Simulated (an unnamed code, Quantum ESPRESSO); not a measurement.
**CsBr (Pm-3m): third-order response**

Aim: Raman and infrared lines of CsBr (Pm-3m).

Method: DFT LDA, scalar-relativistic, plane waves, PseudoDojo norm-conserving pseudopotentials, in Quantum ESPRESSO 8.0 development, patched.

The database entry behind the starting cell differs from later determinations by our own check (0.1 to 0.3 % short, probably kX units), so it need not match the best structure at ambient conditions.

### 1. The starting structure

It takes space group Pm-3m (No. 221, cubic). The conventional cell has a = 4.286 Å, b = 4.286 Å, c = 4.286 Å, α = 90.00°, β = 90.00°, γ = 90.00°. Cs has 8 Br at 3.71 Å nearest. Nearest to Br lie 8 Cs at 3.71 Å. Farther neighbours and most contacts between anions are not listed.

### 2. A probe with smearing

A cheap run with smearing and empty bands tells whether the crystal has a gap, which decides between fixed occupations and smearing later on.

probe.in reads:

```
 &control
    calculation='scf',
    prefix='x',
    outdir='./tmp',
    pseudo_dir='./pseudo',
    tprnfor=.true.,
    tstress=.true.,
    verbosity='high',
 /
 &system
    ibrav=0,
    nat=2,
    ntyp=2,
    ecutwfc=48.0,
    occupations='smearing',
    smearing='gaussian',
    degauss=0.01,
 /
 &electrons
    conv_thr=1.0d-07,
    mixing_beta=0.7,
    electron_maxstep=100,
 /
ATOMIC_SPECIES
 Cs    132.9055  Cs.upf
 Br     79.9040  Br.upf
CELL_PARAMETERS angstrom
     4.286000000    0.000000000    0.000000000
     0.000000000    4.286000000    0.000000000
     0.000000000    0.000000000    4.286000000
ATOMIC_POSITIONS crystal
 Cs     0.000000000   0.000000000   0.000000000
 Br     0.500000000   0.500000000   0.500000000
K_POINTS automatic
 4 4 4 0 0 0
```

The run is started by

```bash
$ OMP_NUM_THREADS=1 mpirun -n 2 pw.x -nk 2 -in probe.in > probe.out
```

What it wrote:

```text
[banners, grids, parts of the stress and lines that vanish by symmetry left out]
Program PWSCF v.8.0dev
     Message from routine setup:
     using ibrav=0 with symmetry is DISCOURAGED, use correct ibrav instead
[...]
kinetic-energy cutoff     =      48.0000  Ry
     charge density cutoff     =     192.0000  Ry
     scf convergence threshold =      1.0E-07
[...]
Exchange-correlation= SLA-PW-NOGX-NOGC
                           (   1   4   0   0   0   0   0)
[...]
48 Sym. Ops., with inversion, found
[...]
(     0          1          0      )
                  (     0          0          1      )
[...]
(  0.0000000  1.0000000  0.0000000 )
                  (  0.0000000  0.0000000  1.0000000 )
[...]
(     0         -1          0      )
                  (     0          0          1      )
[...]
(     0          0          1      )
                  (     1          0          0      )
[...]
( -1.0000000  0.0000000  0.0000000 )
                  (  0.0000000  1.0000000  0.0000000 )
[...]
number of k points=    10  Gaussian smearing, width (Ry)=  0.0100
[...]
c_bands:  1 eigenvalues not converged
[...]
End of self-consistent calculation
[...]
the Fermi energy is     5.3803 ev
!    total energy              =     -78.70800628 Ry
[...]
convergence has been achieved in   6 iterations
[...]
atom    1 type  1   force =     0.00000000    0.00000000    0.00000000
     atom    2 type  2   force =     0.00000000    0.00000000    0.00000000
[...]
Total force =     0.000000     Total SCF correction =     0.000000
[...]
total   stress  (Ry/bohr**3)                   (kbar)     P=      -16.97
[...]
XML data file, charge density, pseudopotentials, collected wavefunctions

   JOB DONE.
```

It took 3.3 s on 2 MPI ranks of Intel Xeon Platinum 8488C (Sapphire Rapids), shared host; 6.1 s of CPU time.

Numbers from this step:

| Quantity | Value |
| --- | --- |
| volume per atom | 39.37 Å³ |
| pressure | -1.697 GPa |
| gap on the k-mesh | 4.132 eV |

A gap of 4.1 eV opens on this mesh, so the crystal is taken as an insulator; the start stands at -1.7 GPa.

### 3. Relaxation

The relaxation runs at a cutoff a fifth above that of the response, since stress converges more slowly with the basis than frequencies do. Forces and stress are brought to rest with tight thresholds.

relax.in reads:

```
 &control
    calculation='vc-relax',
    prefix='x',
    outdir='./tmp',
    pseudo_dir='./pseudo',
    tprnfor=.true.,
    tstress=.true.,
    forc_conv_thr=2.0d-05,
    etot_conv_thr=1.0d-07,
    nstep=40,
 /
 &system
    ibrav=0,
    nat=2,
    ntyp=2,
    ecutwfc=58,
    occupations='fixed',
    nbnd=10,
 /
 &electrons
    conv_thr=1.0d-11,
    mixing_beta=0.7,
    electron_maxstep=100,
 /
 &ions
 /
 &cell
    press_conv_thr=0.2,
 /
ATOMIC_SPECIES
 Cs    132.9055  Cs.upf
 Br     79.9040  Br.upf
CELL_PARAMETERS angstrom
     4.286000000    0.000000000    0.000000000
     0.000000000    4.286000000    0.000000000
     0.000000000    0.000000000    4.286000000
ATOMIC_POSITIONS crystal
 Cs     0.000000000   0.000000000   0.000000000
 Br     0.500000000   0.500000000   0.500000000
K_POINTS automatic
 6 6 6 0 0 0
```

The run is started by

```bash
$ OMP_NUM_THREADS=1 mpirun -n 2 pw.x -nk 2 -in relax.in > relax.out
```

What it wrote:

```text
[banners, grids, parts of the stress and lines that vanish by symmetry left out]
[banner, memory and clock lines left out]
Program PWSCF v.8.0dev

[...]
kinetic-energy cutoff     =      58.0000  Ry
     charge density cutoff     =     232.0000  Ry
     scf convergence threshold =      1.0E-11
[...]
energy convergence thresh.=      1.0E-07
     force convergence thresh. =      2.0E-05
     press convergence thresh. =      2.0E-01
     Exchange-correlation= SLA-PW-NOGX-NOGC
                           (   1   4   0   0   0   0   0)
[...]
48 Sym. Ops., with inversion, found
[...]
number of k points=    20
[...]
End of self-consistent calculation
[...]
highest occupied, lowest unoccupied level (ev):     2.8331    6.9671
!    total energy              =     -78.70814634 Ry
[...]
convergence has been achieved in  10 iterations
[...]
atom    1 type  1   force =     0.00000000    0.00000000    0.00000000
     atom    2 type  2   force =     0.00000000    0.00000000    0.00000000
     Total force =     0.000000     Total SCF correction =     0.000000
[...]
total   stress  (Ry/bohr**3)                   (kbar)     P=      -16.97
[...]
number of bfgs steps    =   0
[...]
CELL_PARAMETERS (angstrom)
[...]
ATOMIC_POSITIONS (crystal)
Cs               0.0000000000        0.0000000000        0.0000000000
Br               0.5000000000        0.5000000000        0.5000000000
[...]
New effective cutoffs (rho, wfc):  233.04   58.33
[...]
End of self-consistent calculation
[...]
highest occupied, lowest unoccupied level (ev):     2.9087    7.0748
!    total energy              =     -78.70865914 Ry
[...]
convergence has been achieved in   7 iterations
[...]
atom    1 type  1   force =     0.00000000    0.00000000    0.00000000
     atom    2 type  2   force =     0.00000000    0.00000000    0.00000000
     Total force =     0.000000     Total SCF correction =     0.000000
[...]
total   stress  (Ry/bohr**3)                   (kbar)     P=      -15.94
[...]
number of bfgs steps    =   1
[...]
WARNING: bfgs curvature condition failed, Theta= 0.857
[...]
CELL_PARAMETERS (angstrom)
[...]
ATOMIC_POSITIONS (crystal)
Cs               0.0000000000        0.0000000000        0.0000000000
Br               0.5000000000        0.5000000000        0.5000000000
[...]
New effective cutoffs (rho, wfc):  235.07   58.84
[...]
End of self-consistent calculation
[...]
highest occupied, lowest unoccupied level (ev):     3.0242    7.2394
!    total energy              =     -78.70936058 Ry
[...]
convergence has been achieved in   9 iterations
[...]
atom    1 type  1   force =     0.00000000    0.00000000    0.00000000
     atom    2 type  2   force =     0.00000000    0.00000000    0.00000000
     Total force =     0.000000     Total SCF correction =     0.000000
[...]
total   stress  (Ry/bohr**3)                   (kbar)     P=      -14.27
[...]
number of bfgs steps    =   2
[...]
CELL_PARAMETERS (angstrom)
[...]
ATOMIC_POSITIONS (crystal)
[...]
New effective cutoffs (rho, wfc):  238.18   59.61
[...]
End of self-consistent calculation
[...]
atom    1 type  1   force =     0.00000000    0.00000000    0.00000000
     atom    2 type  2   force =     0.00000000    0.00000000    0.00000000
     Total force =     0.000000     Total SCF correction =     0.000000
[...]
total   stress  (Ry/bohr**3)                   (kbar)     P=       -6.68
[...]
number of bfgs steps    =   4
[...]
CELL_PARAMETERS (angstrom)
[...]
ATOMIC_POSITIONS (crystal)
[...]
New effective cutoffs (rho, wfc):  249.48   62.44
[...]
highest occupied, lowest unoccupied level (ev):     3.8732    8.3942
!    total energy              =     -78.71156871 Ry
[...]
convergence has been achieved in  11 iterations
[...]
atom    1 type  1   force =     0.00000000    0.00000000    0.00000000
     atom    2 type  2   force =     0.00000000    0.00000000    0.00000000
     Total force =     0.000000     Total SCF correction =     0.000000
[...]
total   stress  (Ry/bohr**3)                   (kbar)     P=        1.13
[...]
number of bfgs steps    =   5
[...]
CELL_PARAMETERS (angstrom)
[...]
ATOMIC_POSITIONS (crystal)
[...]
New effective cutoffs (rho, wfc):  248.55   62.21
[...]
highest occupied, lowest unoccupied level (ev):     3.8163    8.3484
!    total energy              =     -78.71157817 Ry
[...]
convergence has been achieved in   7 iterations
[...]
atom    1 type  1   force =     0.00000000    0.00000000    0.00000000
     atom    2 type  2   force =     0.00000000    0.00000000    0.00000000
     Total force =     0.000000     Total SCF correction =     0.000000
[...]
total   stress  (Ry/bohr**3)                   (kbar)     P=       -0.08
[...]
number of bfgs steps    =   6
[...]
CELL_PARAMETERS (angstrom)
[...]
ATOMIC_POSITIONS (crystal)
[...]
New effective cutoffs (rho, wfc):  248.61   62.22
[...]
End of self-consistent calculation
[...]
highest occupied, lowest unoccupied level (ev):     3.8203    8.3515
!    total energy              =     -78.71157822 Ry
[...]
convergence has been achieved in   6 iterations
[...]
atom    1 type  1   force =     0.00000000    0.00000000    0.00000000
     atom    2 type  2   force =     0.00000000    0.00000000    0.00000000
     Total force =     0.000000     Total SCF correction =     0.000000
[...]
total   stress  (Ry/bohr**3)                   (kbar)     P=       -0.00
[...]
bfgs converged in   8 scf cycles and   7 bfgs steps
[...]
End of BFGS Geometry Optimization
     Final enthalpy           =     -78.7115782250 Ry
     File ./tmp/x.bfgs deleted, as requested
[...]
CELL_PARAMETERS (angstrom)
[...]
ATOMIC_POSITIONS (crystal)
Cs               0.0000000000        0.0000000000        0.0000000000
Br               0.5000000000        0.5000000000        0.5000000000
[...]
Final scf calculation at the relaxed structure.
[...]
kinetic-energy cutoff     =      58.0000  Ry
     charge density cutoff     =     232.0000  Ry
     scf convergence threshold =      1.0E-13
[...]
press convergence thresh. =      2.0E-01
     Exchange-correlation= SLA-PW-NOGX-NOGC
                           (   1   4   0   0   0   0   0)
[...]
48 Sym. Ops., with inversion, found
[...]
number of k points=    20
[...]
c_bands:  2 eigenvalues not converged
[...]
End of self-consistent calculation
[...]
highest occupied, lowest unoccupied level (ev):     3.8203    8.3515
!    total energy              =     -78.71157259 Ry
[...]
convergence has been achieved in  10 iterations
[...]
atom    1 type  1   force =     0.00000000    0.00000000    0.00000000
     atom    2 type  2   force =     0.00000000    0.00000000    0.00000000
     Total force =     0.000000     Total SCF correction =     0.000000
[...]
total   stress  (Ry/bohr**3)                   (kbar)     P=        0.01
[...]
XML data file, charge density, pseudopotentials, collected wavefunctions
```

Run time: 49 s. Hardware: 2 MPI ranks; 98 s of CPU time.

Relaxation path:

```
step  energy less that of the first step (eV)  largest force (eV/Å)  pressure (GPa)  volume (Å³)
   1                                   0.0000                0.0000           -1.70        78.73
   2                                  -0.0070                0.0000           -1.59        78.05
   3                                  -0.0165                0.0000           -1.43        77.04
   4                                  -0.0286                0.0000           -1.15        75.54
   5                                  -0.0413                0.0000           -0.67        73.33
   6                                  -0.0466                0.0000            0.11        70.46
   7                                  -0.0467                0.0000           -0.01        70.86
   8                                  -0.0467                0.0000            0.00        70.84
   9                                  -0.0466                0.0000            0.00        70.84
```

```
conventional cell, symmetrised  before  after   change
                         a (Å)   4.286  4.138   -3.5 %
                         b (Å)   4.286  4.138   -3.5 %
                         c (Å)   4.286  4.138   -3.5 %
              volume (Å³/atom)   39.37  35.42  -10.0 %
```

The relaxed structure:

```
Cs Br
1.0
     4.13762    0.00000    0.00000
     0.00000    4.13762    0.00000
     0.00000    0.00000    4.13762
Cs Br
1 1
Direct
  0.00000 0.00000 0.00000
  0.50000 0.50000 0.50000
```

The last row of the table of steps is pw.x's closing run on a basis chosen anew for the final cell, so its energy can jump.

Read from the output:

| Property | Result |
| --- | --- |
| volume per atom | 35.42 Å³ |
| pressure | 0.001 GPa |
| gap on the k-mesh | 4.531 eV |

The volume changes by -10.0 % from the cell with which this run began.

### 4. Self-consistent run for the response

Perturbation theory inherits every error of the wavefunctions, so the threshold is set near the limit of the arithmetic. With a gap, occupations are fixed, which also allows the response to an electric field.

scf.in reads:

```
 &control
    calculation='scf',
    prefix='x',
    outdir='./tmp',
    pseudo_dir='./pseudo',
    tprnfor=.true.,
    tstress=.true.,
 /
 &system
    ibrav=0,
    nat=2,
    ntyp=2,
    ecutwfc=48.0,
    occupations='fixed',
    nbnd=10,
 /
 &electrons
    conv_thr=1.0d-12,
    mixing_beta=0.7,
    electron_maxstep=100,
 /
ATOMIC_SPECIES
 Cs    132.9055  Cs.upf
 Br     79.9040  Br.upf
CELL_PARAMETERS angstrom
     4.137623733    0.000000000    0.000000000
     0.000000000    4.137623733    0.000000000
     0.000000000    0.000000000    4.137623733
ATOMIC_POSITIONS crystal
 Cs     0.000000000   0.000000000   0.000000000
 Br     0.500000000   0.500000000   0.500000000
K_POINTS automatic
 6 6 6 0 0 0
```

The run is started by

```bash
$ OMP_NUM_THREADS=1 mpirun -n 2 pw.x -nk 2 -in scf.in > scf.out
```

What it wrote:

```text
[banners, grids, parts of the stress and lines that vanish by symmetry left out]
[banner, memory and clock lines left out]
Program PWSCF v.8.0dev

[...]
kinetic-energy cutoff     =      48.0000  Ry
     charge density cutoff     =     192.0000  Ry
     scf convergence threshold =      1.0E-12
[...]
Exchange-correlation= SLA-PW-NOGX-NOGC
                           (   1   4   0   0   0   0   0)
[...]
48 Sym. Ops., with inversion, found
[...]
number of k points=    20
[...]
c_bands:  1 eigenvalues not converged
     c_bands:  1 eigenvalues not converged
[...]
End of self-consistent calculation
[...]
highest occupied, lowest unoccupied level (ev):     3.8205    8.3515
!    total energy              =     -78.71153276 Ry
[...]
convergence has been achieved in  10 iterations
[...]
atom    1 type  1   force =     0.00000000    0.00000000    0.00000000
     atom    2 type  2   force =     0.00000000    0.00000000    0.00000000
     Total force =     0.000000     Total SCF correction =     0.000000
[...]
total   stress  (Ry/bohr**3)                   (kbar)     P=       -0.08
[...]
XML data file, charge density, pseudopotentials, collected wavefunctions
```

The job ended after 6 s (2 MPI ranks).

This step gave:

```yaml
pressure: -0.008 GPa
```

The cell stands at -0.008 GPa, close enough for phonons.

[end of part 1 of 3]

[Host names and launcher messages were left out of these logs when they were recorded.]

[Logs are printed without paths, hosts, clocks, repeated set-up lines and the standing remarks that a program may print on its own settings, such as how far it seeks lower states.]

[Hosts, paths, dates, database ids (printed as entryN), source tags and the programs' standing remarks are cut or masked in the printed files.]
